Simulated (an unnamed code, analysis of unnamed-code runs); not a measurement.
# Cl_F-Lu_Pb in monolayer PbF4: energy, spin and levels, part 2 of 3

We look for the structure, spin, formation energy and gap states of neutral Cl_F-Lu_Pb in monolayer PbF4. Model: a cell of 45 host atoms with 1 F and 1 Pb taken out and 1 Cl and 1 Lu put in.

unnamed code; plane-wave PAW DFT, PBEsol and LDA; supercells relaxed in a periodic cell with vacuum, the primitive cell and the final single points with the Coulomb interaction cut along the normal.

So far. Step 4 (Band edges against the vacuum level): The band edges were searched for over the zone, on the density of this mesh. The valence top lies 10.51 eV and the conduction bottom 7.74 eV below the vacuum level: a gap of 2.78 eV.

### Step 5. Relaxing the neutral defect

Level of this step: plane-wave PAW DFT, PBEsol, fully periodic cell with vacuum; relaxation of a defect in a monolayer at fixed charge, a uniform background where charged (unnamed code).

Atoms start from random displacements, so no symmetry is imposed. The relaxation runs in a plain periodic cell, 18 Å high against 35 Å with the cut-off, with 14 Å between the perfect sheet and its image; that is cheaper, but a defect with a dipole feels the field of its images there. The electron count is odd, and the moment is held at 1 μB.

Input file q0_M1.relax/input.yaml:

```yaml
crystal:
  lattice:
    - [12.99922519, 0.0, 0.0]
    - [0.0, 12.99922519, 0.0]
    - [0.0, 0.0, 18.0]
  atoms:
    - { symbol: Pb, position: [0.0, 0.0, 0.5] }
    - { symbol: F, position: [0.0, 0.0, 0.3910857] }
    - { symbol: F, position: [0.0, 0.0, 0.6089143] }
    - { symbol: F, position: [0.16666667, 0.0, 0.5] }
    - { symbol: F, position: [0.0, 0.16666667, 0.5] }
    - { symbol: Pb, position: [0.0, 0.33333333, 0.5] }
    - { symbol: F, position: [0.0, 0.33333333, 0.3910857] }
    - { symbol: F, position: [0.0, 0.33333333, 0.6089143] }
    - { symbol: F, position: [0.16666667, 0.33333333, 0.5] }
    - { symbol: F, position: [0.0, 0.5, 0.5] }
    - { symbol: Pb, position: [0.0, 0.66666667, 0.5] }
    - { symbol: F, position: [0.0, 0.66666667, 0.3910857] }
    - { symbol: F, position: [0.0, 0.66666667, 0.6089143] }
    - { symbol: F, position: [0.16666667, 0.66666667, 0.5] }
    - { symbol: F, position: [0.0, 0.83333333, 0.5] }
    - { symbol: Pb, position: [0.33333333, 0.0, 0.5] }
    - { symbol: F, position: [0.33333333, 0.0, 0.3910857] }
    - { symbol: F, position: [0.33333333, 0.0, 0.6089143] }
    - { symbol: F, position: [0.5, 0.0, 0.5] }
    - { symbol: F, position: [0.33333333, 0.16666667, 0.5] }
    - { symbol: Pb, position: [0.33333333, 0.33333333, 0.5] }
    - { symbol: F, position: [0.33333333, 0.33333333, 0.3910857] }
    - { symbol: F, position: [0.33333333, 0.33333333, 0.6089143] }
    - { symbol: F, position: [0.5, 0.33333333, 0.5] }
    - { symbol: F, position: [0.33333333, 0.5, 0.5] }
    - { symbol: Pb, position: [0.33333333, 0.66666667, 0.5] }
    - { symbol: F, position: [0.33333333, 0.66666667, 0.3910857] }
    - { symbol: F, position: [0.33333333, 0.66666667, 0.6089143] }
    - { symbol: F, position: [0.5, 0.66666667, 0.5] }
    - { symbol: F, position: [0.33333333, 0.83333333, 0.5] }
    - { symbol: Pb, position: [0.66666667, 0.0, 0.5] }
    - { symbol: F, position: [0.66666667, 0.0, 0.3910857] }
    - { symbol: F, position: [0.66666667, 0.0, 0.6089143] }
    - { symbol: F, position: [0.83333333, 0.0, 0.5] }
    - { symbol: F, position: [0.66666667, 0.16666667, 0.5] }
    - { symbol: Pb, position: [0.66666667, 0.33333333, 0.5] }
    - { symbol: F, position: [0.66666667, 0.33333333, 0.3910857] }
    - { symbol: F, position: [0.66666667, 0.33333333, 0.6089143] }
    - { symbol: F, position: [0.83333333, 0.33333333, 0.5] }
    - { symbol: F, position: [0.66666667, 0.5, 0.5] }
    - { symbol: Lu, position: [0.66666667, 0.66666667, 0.5] }
    - { symbol: F, position: [0.66666667, 0.66666667, 0.3910857] }
    - { symbol: Cl, position: [0.66666667, 0.66666667, 0.6089143] }
    - { symbol: F, position: [0.83333333, 0.66666667, 0.5] }
    - { symbol: F, position: [0.66666667, 0.83333333, 0.5] }
basis:
  ecutwfc: 420
  xc_grid: 2
hamiltonian:
  xc: pbesol
kpoints:
  mp_grid: { grid: [1, 1, 1] }
magnetization:
  spin_polarized: true
  initial_magnetization: 1
  spin_locking: { lock_magnetization: hard }
scf:
  occupations: { method: fixed }
  max_iter: 80
output:
  forces: true
relax:
  f_tol: 0.03
  max_steps: 80
  random_displacement: { amplitude: 0.05, seed: 7814 }
```

Command:

```sh
$ dft run input.yaml --threads 8 --pin off --max-ram 13189MiB --backend cpu --events-out ev --progress --plain --runs-dir out
```

Numbers of over 12 decimals in the logs are rounded to 6 here.

The log of the run:

```text
[...]
Crystal: 45 atoms, lattice volume = 3041.637 Å³
Basis set: ecut = 420 eV, 59397 PW (Γ), exchange–correlation on 180×180×250 points (8 copies of the dense FFT grid, shifted against one another)
Bands: 240, of which v1, the nominal top of the filled ones, is band 195 counted from 1 (194 counted from 0)
Symmetry: 1 space group operations
k-points: 1
[...]
Starting moments: Σ|m| = 1 μB on 45 of 45 sites
[...]
SCF iter   1: F=—  HF=-137735.915159 eV  |F-HF|=—  |Δ(HF+E_count)|=         —  Δρ=2.80e-2 (↑2.52e-2 ↓2.80e-2)  dr2=7.95e1  dr2_m=7.78e-1  M=1.000 μB ∫|m|=1.106 μB  β_m=0.30  ethr=3.10e-3  ⟨swp⟩=4.0  Hψ=1858  notcnv=0  defer=82
[...]
spin=Collinear: Resta preconditioning applied to the charge; magnetization (m = ρ↑ − ρ↓) channel mixes plain (no charge-response kernel on spin).
SCF iter   2: F=—  HF=-137715.015960 eV  |F-HF|=—  |Δ(HF+E_count)|=    2.09e1  Δρ=1.35e-2 (↑1.15e-2 ↓1.35e-2)  dr2=1.04e1  dr2_m=4.44e-1  M=1.000 μB ∫|m|=1.103 μB  β_m=0.34  ethr=3.10e-3  ⟨swp⟩=3.5  Hψ=1144  notcnv=0  defer=85
[...]
SCF iter  13: F=-137712.102777 eV  HF=-137712.102778 eV  |F-HF|=6.73e-7  |Δ(HF+E_count)|=   2.80e-7  Δρ=3.67e-6 (↑2.44e-6 ↓3.67e-6)  dr2=5.87e-7  dr2_m=7.55e-8  M=1.000 μB ∫|m|=1.072 μB  ethr=1.39e-10  ⟨swp⟩=4.0  Hψ=1368  notcnv=0
SCF 1 converged in 13 iterations: F = -137712.102777 eV  dr2 = 5.87e-7
[...]
relax step   1: F+E_penalty+E_count = -137712.10277726 eV  Δ(F+E_penalty+E_count) = +0.000e0 eV  max|allowed force component| = 1.309e1 eV/Å  Δτ_max = 0.0000 Å  (13 SCF iters, dr2 threshold 2.25e-5 eV, accepted)
[...]
relax step   2: F+E_penalty+E_count = -137714.72385559 eV  Δ(F+E_penalty+E_count) = -2.621e0 eV  max|allowed force component| = 2.922e0 eV/Å  Δτ_max = 0.1999 Å  (10 SCF iters, dr2 threshold 1.00e-4 eV, accepted)
relax step   3: F+E_penalty+E_count = -137715.08046690 eV  Δ(F+E_penalty+E_count) = -3.566e-1 eV  max|allowed force component| = 2.030e0 eV/Å  Δτ_max = 0.1663 Å  (16 SCF iters, dr2 threshold 1.00e-4 eV, accepted)
relax step   4: F+E_penalty+E_count = -137715.34755924 eV  Δ(F+E_penalty+E_count) = -2.671e-1 eV  max|allowed force component| = 1.103e0 eV/Å  Δτ_max = 0.1942 Å  (16 SCF iters, dr2 threshold 1.00e-4 eV, accepted)
relax step   5: F+E_penalty+E_count = -137715.44636474 eV  Δ(F+E_penalty+E_count) = -9.881e-2 eV  max|allowed force component| = 6.797e-1 eV/Å  Δτ_max = 0.1947 Å  (17 SCF iters, dr2 threshold 1.00e-4 eV, accepted)
relax step   6: F+E_penalty+E_count = -137715.49262724 eV  Δ(F+E_penalty+E_count) = -4.626e-2 eV  max|allowed force component| = 3.128e-1 eV/Å  Δτ_max = 0.1936 Å  (15 SCF iters, dr2 threshold 1.00e-4 eV, accepted)
relax step   7: F+E_penalty+E_count = -137715.52578769 eV  Δ(F+E_penalty+E_count) = -3.316e-2 eV  max|allowed force component| = 1.818e-1 eV/Å  Δτ_max = 0.1959 Å  (11 SCF iters, dr2 threshold 2.07e-5 eV, accepted)
relax step   8: F+E_penalty+E_count = -137715.54343640 eV  Δ(F+E_penalty+E_count) = -1.765e-2 eV  max|allowed force component| = 1.324e-1 eV/Å  Δτ_max = 0.1958 Å  (10 SCF iters, dr2 threshold 7.00e-6 eV, accepted)
relax step   9: F+E_penalty+E_count = -137715.54460968 eV  Δ(F+E_penalty+E_count) = -1.173e-3 eV  max|allowed force component| = 1.456e-1 eV/Å  Δτ_max = 0.0813 Å  (10 SCF iters, dr2 threshold 5.92e-6 eV, accepted)
relax step  10: F+E_penalty+E_count = -137715.55150197 eV  Δ(F+E_penalty+E_count) = -6.892e-3 eV  max|allowed force component| = 9.148e-2 eV/Å  Δτ_max = 0.0674 Å  (8 SCF iters, dr2 threshold 1.13e-5 eV, accepted)
relax step  11: F+E_penalty+E_count = -137715.55346365 eV  Δ(F+E_penalty+E_count) = -1.962e-3 eV  max|allowed force component| = 3.449e-2 eV/Å  Δτ_max = 0.0227 Å  (9 SCF iters, dr2 threshold 3.30e-6 eV, accepted)
relax step  12: F+E_penalty+E_count = -137715.55509060 eV  Δ(F+E_penalty+E_count) = -1.627e-3 eV  max|allowed force component| = 1.441e-2 eV/Å  Δτ_max = 0.0309 Å  (11 SCF iters, accepted)
relax step  13: F+E_penalty+E_count = -137715.55779002 eV  Δ(F+E_penalty+E_count) = -2.699e-3 eV  max|allowed force component| = 9.043e-2 eV/Å  Δτ_max = 0.1341 Å  (12 SCF iters, accepted)
relax step  14: F+E_penalty+E_count = -137715.56064345 eV  Δ(F+E_penalty+E_count) = -2.853e-3 eV  max|allowed force component| = 4.679e-2 eV/Å  Δτ_max = 0.0191 Å  (7 SCF iters, dr2 threshold 1.43e-6 eV, accepted)
relax step  15: F+E_penalty+E_count = -137715.56076221 eV  Δ(F+E_penalty+E_count) = -1.188e-4 eV  max|allowed force component| = 4.434e-2 eV/Å  Δτ_max = 0.0051 Å  (8 SCF iters, accepted)
relax step  16: F+E_penalty+E_count = -137715.56656040 eV  Δ(F+E_penalty+E_count) = -5.798e-3 eV  max|allowed force component| = 6.588e-2 eV/Å  Δτ_max = 0.1423 Å  (13 SCF iters, accepted)
relax step  17: F+E_penalty+E_count = -137715.56813521 eV  Δ(F+E_penalty+E_count) = -1.575e-3 eV  max|allowed force component| = 4.121e-2 eV/Å  Δτ_max = 0.0677 Å  (9 SCF iters, dr2 threshold 3.90e-6 eV, accepted)
[...]
relax step  18: F+E_penalty+E_count = -137715.56856948 eV  Δ(F+E_penalty+E_count) = -4.343e-4 eV  max|allowed force component| = 1.553e-2 eV/Å  Δτ_max = 0.0235 Å  (10 SCF iters, accepted)
SCF converged after 10 iterations
Stability checked in part: among states of this total moment the steps that led to this state did not find it unstable. No probe was made; neither looks for a lower state of another moment (fixed_total_moment; see scf.lower_state_search)
Magnetization: 1.0000 μB (195.0000 up, 194.0000 down)
Absolute magnetization: 1.0753 μB (∫|ρ↑−ρ↓|, with the PAW one-centre terms)
[...]
Per-site moments (μB) at R_I (Å): [(-2.6189315165192814e-7, 0.808133), (-9.666205153179166e-7, 0.808133), (-5.357343802723582e-7, 0.808471), [... 42 left out ...]
Free energy (F): -137715.568569 eV
[...]
Internal energy: -137715.568569 eV  (E = F + TS)
E sigma→0 (E₀):  -137715.568569 eV
Fermi energy:    -6.468614 (↑ -6.602461, ↓ -6.468614) eV
[...]
--- Forces (eV/Å), atoms counted from 1 ---
  atom   1  Pb    -0.01252782    -0.00293035    -0.00263352
  atom   2  F      0.00493584    -0.00136996    -0.00983472
  [... 10 atoms left out ...]
  atom  13  F     -0.00291231    -0.00041924    -0.00105106
  [... 15 atoms left out ...]
  atom  29  F     -0.01386863     0.00245728     0.00108571
  [... 3 atoms left out ...]
  atom  33  F     -0.00120044    -0.00403435     0.00150605
  [... 4 atoms left out ...]
  atom  38  F      0.00029152     0.00495852     0.00092022
  [... 1 atom left out ...]
  atom  40  F      0.00271048     0.00207103     0.00521724
  atom  41  Lu     0.01142937     0.00370828    -0.00580408
  atom  42  F     -0.00266999    -0.00004074     0.00560647
  atom  43  Cl     0.00121446    -0.00013230     0.00145769
  atom  44  F     -0.00810046    -0.00206050    -0.00305958
  atom  45  F     -0.00167266    -0.00760183     0.00561320
  max |Σ_I F_I| component: 2.79e-5 eV/Å
--- Relaxed structure (18 steps of the walk, 18 accepted, 0 SCFs on fresh bases) ---
  F+E_penalty+E_count = -137715.56856948 eV   max|allowed force component| = 1.553e-2 eV/Å
  atoms:
    - { symbol: Pb, position: [0.001556, 0.000566, 0.496041] }
    - { symbol: F, position: [0.023425, -0.017630, 0.389158] }
    [... 10 atoms left out ...]
    - { symbol: F, position: [-0.011515, 0.666392, 0.617470] }
    [... 15 atoms left out ...]
    - { symbol: F, position: [0.504059, 0.666717, 0.510707] }
    [... 3 atoms left out ...]
    - { symbol: F, position: [0.683170, -0.000507, 0.599536] }
    [... 4 atoms left out ...]
    - { symbol: F, position: [0.680299, 0.334502, 0.599066] }
    [... 1 atom left out ...]
    - { symbol: F, position: [0.670332, 0.501668, 0.491563] }
    - { symbol: Lu, position: [0.669243, 0.666820, 0.479364] }
    - { symbol: F, position: [0.655113, 0.667246, 0.372726] }
    - { symbol: Cl, position: [0.601063, 0.666258, 0.626460] }
    - { symbol: F, position: [0.830980, 0.666771, 0.501067] }
    - { symbol: F, position: [0.670527, 0.831925, 0.492288] }
```

Run time: 14 min. Hardware: 8 threads of Arm Neoverse N1, shared host; peak memory 4.3 GiB; 1.8 h of CPU time.

In the next tables energies count from the displaced start, and moves from the positions in the input.

The steps of the relaxation:

```
step  energy less that of the first step (eV)  largest force component (eV/Å)
   1                                   0.0000                         13.0909
   2                                  -2.6211                          2.9221
   3                                  -2.9777                          2.0296
   4                                  -3.2448                          1.1026
   5                                  -3.3436                          0.6797
   6                                  -3.3899                          0.3128
   7                                  -3.4230                          0.1818
   8                                  -3.4407                          0.1324
   9                                  -3.4418                          0.1456
  10                                  -3.4487                          0.0915
  11                                  -3.4507                          0.0345
  12                                  -3.4523                          0.0144
  13                                  -3.4550                          0.0904
  14                                  -3.4579                          0.0468
  15                                  -3.4580                          0.0443
  16                                  -3.4638                          0.0659
  17                                  -3.4654                          0.0412
  18                                  -3.4658                          0.0155
```

The atoms that moved most (Å, from the sites as typed, ahead of the random displacement, the mean shift of all atoms taken out):

```
atom      dx      dy      dz  length
Cl43  -0.848  -0.007   0.311   0.904
 F34   0.042   0.005  -0.394   0.396
  F2   0.309  -0.231  -0.040   0.388
Lu41   0.038   0.000  -0.377   0.379
 F39   0.042  -0.008  -0.371   0.374
  F7   0.286   0.225  -0.051   0.367
 F42  -0.146   0.006  -0.336   0.366
  F3  -0.247   0.235  -0.110   0.359
```

Neighbours of the ideal centre at the end:

```
atom  distance (Å)
Lu41         1.356
Cl43         1.549
 F29         2.257
 F44         2.344
 F45         2.424
 F40         2.427
 F42         3.278
 F13         4.334
Pb11         4.379
```

With the common shift of the atoms taken out, the largest displacement is 0.90 Å, and the sheet with its defect is 0.65 Å thicker than the perfect one.

(Continued in part 3 of 3.)

[Logs are printed without paths, hosts, clocks, repeated set-up lines and the standing remarks that a program may print on its own settings, such as how far it seeks lower states.]

[Hosts, paths, dates, database ids (printed as entryN), source tags and the programs' standing remarks are cut or masked in the printed files.]

[Maps of the electrostatic potential energy from the unnamed code leave out the sawtooth potential of an applied field or a dipole correction, so their vacuum need not be flat.]
